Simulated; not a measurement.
# Sc2Si2O7 (C2/m) as a reference phase

Aim: the relaxed structure and energy per atom of Sc2Si2O7 (C2/m), a reference for formation energies.

Calculated with an electronic-structure code; plane-wave PAW DFT, r2SCAN; relaxation of a reference phase for chemical potentials; PAW set soft_1.

## (1) The starting structure

The structure is monoclinic, space group C2/m (No. 12). Conventional cell: a = 6.520 Å, b = 8.515 Å, c = 4.691 Å, α = 90.00°, β = 102.73°, γ = 90.00°. Sc has 6 O at 2.09 to 2.19 Å nearest. Nearest to Si lie 4 O at 1.61 to 1.63 Å. O has 1 Si at 1.63 Å and 2 Sc at 2.09 to 2.19 Å nearest. O has 2 Si at 1.61 Å nearest. O has 1 Si at 1.63 Å and 2 Sc at 2.11 Å nearest. Farther neighbours and most contacts between anions are not listed.

## (2) Reference phase

Cell and atoms are relaxed together, until forces and stress fall under their thresholds.

Input file r2scan/input.yaml:

```yaml
crystal:
  lattice:
    - [3.2601878, -4.2576715, 0.0]
    - [3.2601878, 4.2576715, 0.0]
    - [-1.0339354, 0.0, 4.5761156]
  atoms:
    - { symbol: Sc, position: [0.30967525, 0.69032475, 0.0] }
    - { symbol: Sc, position: [0.69032475, 0.30967525, 0.0] }
    - { symbol: Si, position: [0.22371875, 0.22371875, 0.40802284] }
    - { symbol: Si, position: [0.77628125, 0.77628125, 0.59197716] }
    - { symbol: O, position: [0.92151939, 0.60672461, 0.78659106] }
    - { symbol: O, position: [0.39327539, 0.07848061, 0.21340894] }
    - { symbol: O, position: [0.07848061, 0.39327539, 0.21340894] }
    - { symbol: O, position: [0.60672461, 0.92151939, 0.78659106] }
    - { symbol: O, position: [0.0, 0.0, 0.5] }
    - { symbol: O, position: [0.60631893, 0.60631893, 0.28014146] }
    - { symbol: O, position: [0.39368107, 0.39368107, 0.71985854] }
basis:
  ecutwfc: 500
  xc_grid: 2
hamiltonian:
  xc: r2scan
  pseudopotentials: { kind: paw, paw: { folder: soft_1 } }
kpoints:
  mp_grid: { grid: [5, 5, 6] }
scf:
  occupations: { method: fermi_dirac, width: 0.01 }
  max_iter: 150
output:
  forces: true
  stress: true
relax:
  f_tol: 0.01
  max_steps: 60
  cell: {}
checkpoint:
  write: "../r2scan.run"
  compress: false
  write_wavefunctions: false
  write_every: 100000
```

Command:

```sh
dft run input.yaml --threads 4 --pin off --max-ram 6594MiB --backend cpu --events-out ev --progress --plain --runs-dir out
```

Numbers of over 12 decimals in the logs are rounded to 6 here.

The log of the run:

```text
[... repeated set-up lines and file paths are left out, and long positions are rounded to six places ...]
Engine: dft, x86_64-unknown-linux-gnu
Pseudopotentials: kind: paw
Pseudopotential: Sc, paw, valence charge 11, recommended cutoff 500 eV (meta_gga), soft_1/Sc.paw
Pseudopotential: Si, paw, valence charge 4, recommended cutoff 500 eV (meta_gga), soft_1/Si.paw
Pseudopotential: O, paw, valence charge 6, recommended cutoff 500 eV (meta_gga), soft_1/O.paw
Functional definition: r2SCAN
  parameter k0 = 0.174
  parameter k1 = 0.065
  parameter a1 = 4.9479
  exchange = r2scan_x(k0 = k0, k1 = k1, a1 = a1)
  correlation = r2scan_c
Crystal: 11 atoms, lattice volume = 127.040 Å³
Basis set: ecut = 500 eV, 3207 PW (Γ), exchange–correlation on 80×80×72 points (8 copies of the dense FFT grid, shifted against one another)
Bands: 47, of which v1, the nominal top of the filled ones, is band 36 counted from 1 (35 counted from 0)
Symmetry: 4 space group operations
Space group: C2/m (ITA 12), of the structure as read, at distance tolerance 5.0e-5 Å
k-points: 48 of 150
Non-local potential: Sc, projectors of the file, l = 0: 3, l = 1: 2, l = 2: 3, l = 3: 1
Non-local potential: Si, projectors of the file, l = 0: 2, l = 1: 2, l = 2: 1
Non-local potential: O, projectors of the file, l = 0: 2, l = 1: 2, l = 2: 1
PAW form: soft (Blöchl's): semilocal exchange-correlation on the pseudo side does not see the compensation charge
PAW frozen core: Sc, regenerated for the run's functional (the file was generated under x = pbe(κ = 0.804, μ = 0.219515), c = pbe(β = 0.066725))
PAW frozen core: Si, regenerated for the run's functional (the file was generated under x = pbe(κ = 0.804, μ = 0.219515), c = pbe(β = 0.066725))
PAW frozen core: O, regenerated for the run's functional (the file was generated under x = pbe(κ = 0.804, μ = 0.219515), c = pbe(β = 0.066725))
PAW one-centre angular grid: Sc, 590 points (default); XC on 224 Gauss nodes
PAW one-centre angular grid: Si, 302 points (default); XC on 160 Gauss nodes
PAW one-centre angular grid: O, 302 points (default); XC on 160 Gauss nodes
Initial density: superposition of atomic densities (chi_scale 0.1, normalization cell, long waves kept (reshape's long-wave potential 0.04 eV rms))
Initial wavefunctions: pseudopotential atomic-orbital guess
Functional: x = r2scan, c = r2scan; τ floored in thin density (d = 2e-4 eV/Å³)
SCF iter   1: F=—  HF=-9561.195791 eV  |F-HF|=—  |Δ(HF+E_count)|=         —  Δρ=9.29e-2  dr2=1.32e1  dr2_τ=1.41e0  ethr=3.10e-3  ⟨swp⟩=6.8  Hψ=9461  notcnv=0
preconditioner: auto → Resta (q_TF=auto, 2.482 Å⁻¹)  ε∞=4.8  [insulator: Δε(μ)=4.224 eV  Ē_g=12.572 eV  σ=0.010 eV  W_gap=1.00  n_scr=32 (ndim 8)  ℏωp=24.7 eV  f_vac=0.000  D(μ)=0.00/eV (n_scr^D=0)  ε∞_Penn≈4.8]
SCF iter   2: F=—  HF=-9558.922143 eV  |F-HF|=—  |Δ(HF+E_count)|=    2.27e0  Δρ=4.24e-2  dr2=2.65e0  dr2_τ=1.94e-1  ethr=3.10e-3  ⟨swp⟩=2.8  Hψ=4349  notcnv=0  defer=240
SCF iter   3: F=—  HF=-9559.040213 eV  |F-HF|=—  |Δ(HF+E_count)|=   1.18e-1  Δρ=1.70e-2  dr2=4.44e-1  dr2_τ=3.00e-2  ethr=3.10e-3  ⟨swp⟩=3.0  Hψ=3544  notcnv=0
automatic band count: iteration 3 solves 42 bands in place of 47: the levels show a gap, and the empty bands left out lie too high to hold charge; the band table lists the bands solved (type scf.n_extra_bands for more)
SCF iter   4: F=—  HF=-9559.044989 eV  |F-HF|=—  |Δ(HF+E_count)|=   4.78e-3  Δρ=5.64e-3  dr2=3.61e-2  dr2_τ=3.68e-3  ethr=6.17e-4  ⟨swp⟩=2.0  Hψ=3618  notcnv=0  defer=72
SCF iter   5: F=—  HF=-9559.048733 eV  |F-HF|=—  |Δ(HF+E_count)|=   3.74e-3  Δρ=1.88e-3  dr2=4.91e-3  dr2_τ=4.51e-4  ethr=5.02e-5  ⟨swp⟩=2.0  Hψ=3506  notcnv=0  defer=24
automatic band count: iteration 5 solves 41 bands in place of 42: the levels show a gap, and the empty bands left out lie too high to hold charge; the band table lists the bands solved (type scf.n_extra_bands for more)
SCF iter   6: F=—  HF=-9559.048953 eV  |F-HF|=—  |Δ(HF+E_count)|=   2.19e-4  Δρ=9.34e-4  dr2=1.01e-3  dr2_τ=9.77e-5  ethr=6.81e-6  ⟨swp⟩=2.1  Hψ=3507  notcnv=0  defer=24
SCF iter   7: F=—  HF=-9559.049014 eV  |F-HF|=—  |Δ(HF+E_count)|=   6.16e-5  Δρ=1.74e-4  dr2=2.60e-5  dr2_τ=3.32e-6  ethr=1.40e-6  ⟨swp⟩=2.0  Hψ=3456  notcnv=0  defer=24
SCF iter   8: F=—  HF=-9559.049030 eV  |F-HF|=—  |Δ(HF+E_count)|=   1.58e-5  Δρ=7.80e-5  dr2=5.82e-6  dr2_τ=6.87e-7  ethr=3.61e-8  ⟨swp⟩=2.0  Hψ=3290  notcnv=0  defer=24
SCF iter   9: F=—  HF=-9559.049029 eV  |F-HF|=—  |Δ(HF+E_count)|=   7.69e-7  Δρ=2.14e-5  dr2=4.19e-7  dr2_τ=4.67e-8  ethr=8.08e-9  ⟨swp⟩=2.0  Hψ=3231  notcnv=0  defer=24
SCF iter  10: F=-9559.049029 eV  HF=-9559.049029 eV  |F-HF|=4.98e-9  |Δ(HF+E_count)|=   1.47e-7  Δρ=5.15e-6  dr2=2.58e-8  dr2_τ=2.17e-9  ethr=1.39e-10  ⟨swp⟩=4.4  Hψ=6995  notcnv=0
SCF 1 converged in 10 iterations: F = -9559.049029 eV  dr2 = 2.58e-8
  greatest PAW one-centre occupation: 0.998 electrons in one spin orbital (limit 2), on the Sc atom at site 1 (counted from 0), in its partial waves of l = 0
relax step   1: F+E_penalty+E_count = -9559.04902939 eV  Δ(F+E_penalty+E_count) = +0.000e0 eV  max|allowed force component| = 5.736e-2 eV/Å  Δτ_max = 0.0000 Å  P = -0.506 GPa  Ω = 127.040 Å³  (10 SCF iters, dr2 threshold 1.00e-7 eV, accepted)
[... the SCF cycles and remarks between the steps are left out from here to the last step ...]
relax step   2: F+E_penalty+E_count = -9559.05022743 eV  Δ(F+E_penalty+E_count) = -1.198e-3 eV  max|allowed force component| = 2.966e-2 eV/Å  Δτ_max = 0.0027 Å  P = -0.087 GPa  Ω = 126.695 Å³  energy of the carried Pulay correction = +2.530e-4 eV  (4 SCF iters, dr2 threshold 1.10e-6 eV, accepted)
relax step   3: F+E_penalty+E_count = -9559.05033107 eV  Δ(F+E_penalty+E_count) = -1.036e-4 eV  max|allowed force component| = 1.115e-2 eV/Å  Δτ_max = 0.0004 Å  P = -0.000 GPa  Ω = 126.640 Å³  energy of the carried Pulay correction = +2.936e-4 eV  (4 SCF iters, dr2 threshold 1.05e-7 eV, accepted)
relax step   4: F+E_penalty+E_count = -9559.05034092 eV  Δ(F+E_penalty+E_count) = -9.857e-6 eV  max|allowed force component| = 2.322e-3 eV/Å  Δτ_max = 0.0003 Å  P = +0.007 GPa  Ω = 126.641 Å³  energy of the carried Pulay correction = +2.930e-4 eV  (4 SCF iters, dr2 threshold 7.78e-9 eV, accepted)
Initial wavefunctions: pseudopotential atomic-orbital guess (no wavefunctions were taken with the density)
iter 1 solved again at ethr=3.98e-7 eV; its pass at ethr=3.10e-3 eV (dr2=2.87e-4 eV) is discarded
SCF iter   1: F=—  HF=-9559.050035 eV  |F-HF|=—  |Δ(HF+E_count)|=         —  Δρ=1.24e-5  dr2=2.65e-8  dr2_τ=7.50e-8  ethr=3.98e-7  ⟨swp⟩=3.9  Hψ=16007  notcnv=0
eigensolver tolerance schedule: the retry pair's looser diagonalisation over-reported the residual by 10800.39 of it (diagonalisation noise at an unbounded share of the residual, at the tolerance the schedule requests for it); [...]
SCF iter   2: F=—  HF=-9559.050035 eV  |F-HF|=—  |Δ(HF+E_count)|=   8.84e-8  Δρ=6.86e-6  dr2=8.49e-9  dr2_τ=6.29e-9  ethr=3.69e-11  ⟨swp⟩=3.0  Hψ=5313  notcnv=0
SCF iter   3: F=—  HF=-9559.050035 eV  |F-HF|=—  |Δ(HF+E_count)|=   1.43e-8  Δρ=2.28e-6  dr2=4.32e-9  dr2_τ=7.91e-10  ethr=1.18e-11  ⟨swp⟩=2.0  Hψ=3600  notcnv=0
SCF iter   4: F=—  HF=-9559.050035 eV  |F-HF|=—  |Δ(HF+E_count)|=  6.53e-10  Δρ=5.61e-7  dr2=2.62e-10  dr2_τ=2.63e-11  ethr=6.00e-12  ⟨swp⟩=2.0  Hψ=3240  notcnv=0
SCF iter   5: F=-9559.050035 eV  HF=-9559.050035 eV  |F-HF|=3.64e-12  |Δ(HF+E_count)|=  9.09e-12  Δρ=1.31e-7  dr2=2.29e-11  dr2_τ=1.62e-12  ethr=1.00e-12  ⟨swp⟩=4.7  Hψ=7364  notcnv=0
SCF 5 converged in 5 iterations: F = -9559.050035 eV  dr2 = 2.29e-11
relax step   5: F+E_penalty+E_count = -9559.05003511 eV  Δ(F+E_penalty+E_count) = +3.058e-4 eV  max|allowed force component| = 2.351e-3 eV/Å  Δτ_max = 0.0000 Å  P = +0.008 GPa  Ω = 126.641 Å³  stress off target by 1.60e-2 GPa  SCF on the basis re-selected at this cell (its energy is not comparable with the rows above)  (5 SCF iters)
basis re-selected at this cell: Δ(F+E_penalty+E_count) = +3.058e-4 eV, ΔP = +0.001 GPa vs the last step (what re-selecting the basis moved, of the pressure what is left beyond the Pulay correction that the steps carried, after the strain that the cell walked [...]
SCF converged after 5 iterations
Free energy (F): -9559.050035 eV
Harris-Foulkes:  -9559.050035 eV  (|F-HF|=3.64e-12)
Internal energy: -9559.050035 eV  (E = F + TS)
E sigma→0 (E₀):  -9559.050035 eV
Fermi energy:    8.207727 eV
--- Per-component energies (eV) ---
  E_band       = -476.717385
  E_kinetic    = 1711.347188
  E_local      = -4498.762276  (includes V_loc(G=0)·N_el)
  E_nonlocal   = 680.222428
  E_hartree    = 1651.730173
  E_xc         = -776.469640
  E_vxc        = -1063.358481  (∫ρ·V_xc dr)
  E_paw        = -4189.182667  (= ΣΔE_a)
  E_vpaw       = -676.840660  (= ΣTr[D̂ρ^β])
  E_aug_tail   = 0.001990  (compensation charges beyond the density's cutoff)
  E_vtau       = 67.212044  (kinetic-family band-sum trace: ∫τ·v_τ [+ j·A + Jᵃ·Aᵃ] dr)
  E_ewald      = -4137.083793
  E_core_change = -0.853437  (= ΣΔE_core)
  E_smearing   = -0.000000  (= −TS)
  E_closure    = 0.000000  (closes the sum)
  Σ components = -9559.050035   (vs F -9559.050035, Δ=0.00e0)
--- Forces (eV/Å), atoms counted from 1 ---
  atom   1  Sc     0.00000000     0.00162022    -0.00000000
  atom   2  Sc     0.00000000    -0.00162022     0.00000000
  atom   3  Si     0.00089849     0.00000000    -0.00235104
  atom   4  Si    -0.00089849    -0.00000000     0.00235104
  atom   5  O      0.00098692     0.00098923    -0.00008873
  atom   6  O     -0.00098692     0.00098923     0.00008873
  atom   7  O     -0.00098692    -0.00098923     0.00008873
  atom   8  O      0.00098692    -0.00098923    -0.00008873
  atom   9  O     -0.00000000     0.00000000     0.00000000
  atom  10  O      0.00047094    -0.00000000    -0.00038578
  atom  11  O     -0.00047094     0.00000000     0.00038578
  max |Σ_I F_I| component: 1.79e-18 eV/Å
--- Stress (GPa, compression-positive) ---
        0.009257      -0.000000      -0.005792
       -0.000000       0.004008       0.000000
       -0.005791       0.000000       0.010969
  P = ⅓ Tr σ = 0.0081 GPa (0.081 kbar)
--- Relaxed structure (4 steps of the walk, 4 accepted, 1 SCFs on fresh bases) ---
  F+E_penalty+E_count = -9559.05003511 eV   max|allowed force component| = 2.351e-3 eV/Å   (the final SCF, on the basis selected at the relaxed cell)
  cell:  # Å, volume = 126.6410 Å³
    - [3.258089, -4.250653, -0.00172399]
    - [3.258089, 4.250653, -0.00172399]
    - [-1.035690, 0.0, 4.572753]
  atoms:
    - { symbol: Sc, position: [0.309656, 0.690344, 0] }
    - { symbol: Sc, position: [0.690344, 0.309656, 0] }
    - { symbol: Si, position: [0.223950, 0.223950, 0.408074] }
    - { symbol: Si, position: [0.776050, 0.776050, 0.591926] }
    - { symbol: O, position: [0.921530, 0.606506, 0.786735] }
    - { symbol: O, position: [0.393494, 0.078470, 0.213265] }
    - { symbol: O, position: [0.078470, 0.393494, 0.213265] }
    - { symbol: O, position: [0.606506, 0.921530, 0.786735] }
    - { symbol: O, position: [1.3877787807814457e-17, 1.3877787807814457e-17, 0.500000] }
    - { symbol: O, position: [0.606162, 0.606162, 0.279564] }
    - { symbol: O, position: [0.393838, 0.393838, 0.720436] }
```

The job ended after 23 s (4 threads of Intel Xeon Platinum 8488C (Sapphire Rapids), shared host; peak memory 0.77 GiB).

Relaxation path:

| step | energy less that of the first step (eV) | largest force component (eV/Å) | pressure (GPa) | volume (Å³) |
| --- | --- | --- | --- | --- |
| 1 | 0.0000 | 0.0574 | -0.51 | 127.04 |
| 2 | -0.0012 | 0.0297 | -0.09 | 126.70 |
| 3 | -0.0013 | 0.0112 | 0.00 | 126.64 |
| 4 | -0.0013 | 0.0023 | 0.01 | 126.64 |
| 5* | -0.0010 | 0.0024 | 0.01 | 126.64 |

Relaxation steps marked * repeat the geometry before them on a plane-wave basis chosen anew for their cell, so energy and pressure can jump there.

The run keeps the 4 symmetry operations that it works with, so distortions that break them were not tested.

| cell as run | before | after | change |
| --- | --- | --- | --- |
| a (Å) | 5.363 | 5.356 | -0.1 % |
| b (Å) | 5.363 | 5.356 | -0.1 % |
| c (Å) | 4.691 | 4.689 | -0.1 % |
| α (°) | 97.70 | 97.74 | +0.0 % |
| β (°) | 97.70 | 97.74 | +0.0 % |
| γ (°) | 105.12 | 105.06 | -0.1 % |
| volume (Å³/atom) | 11.55 | 11.51 | -0.3 % |

Final coordinates:

```xyz
11
Lattice="3.2581 -4.2507 -0.0017 3.2581 4.2507 -0.0017 -1.0357 0.0000 4.5728" Properties=species:S:1:pos:R:3 pbc="T T T"
Sc    3.2581    1.6182   -0.0017
Sc    3.2581   -1.6182   -0.0017
Si    1.0367    0.0000    1.8653
Si    4.4438    0.0000    2.7041
O     4.1637   -1.3391    3.5949
O     1.3168   -1.3391    0.9744
O     1.3168    1.3391    0.9744
O     4.1637    1.3391    3.5949
O    -0.5178    0.0000    2.2864
O     3.6603    0.0000    1.2763
O     1.8202    0.0000    3.2930
```

This step gave:

```yaml
energy_per_atom_on_the_program_s_zero: -869.0045 eV
```

The cell shrank by 0.3 % in volume.

## (3) What came out

| Quantity | Value |
| --- | --- |
| formation energy from Sc (hcp), Si (diamond) and O (O2 molecule) | -3.443 eV/atom |
| volume per atom, start and end | 11.55 and 11.51 Å³ |
| cell vectors at the end, lengths | 5.356, 5.356, 4.689 Å |

What this shows: The cell shrank by 0.3 % in volume. The energy per atom is on the program's own zero and has a meaning only in differences between runs alike.

[Logs are printed without paths, hosts, clocks, repeated set-up lines and the standing remarks that a program may print on its own settings, such as how far it seeks lower states.]

[Elemental Th, Pa, Ac and Ra were run at their measured lattice, without relaxation.]

[Hosts, paths, dates, database ids (printed as entryN), source tags and the programs' standing remarks are cut or masked in the printed files.]
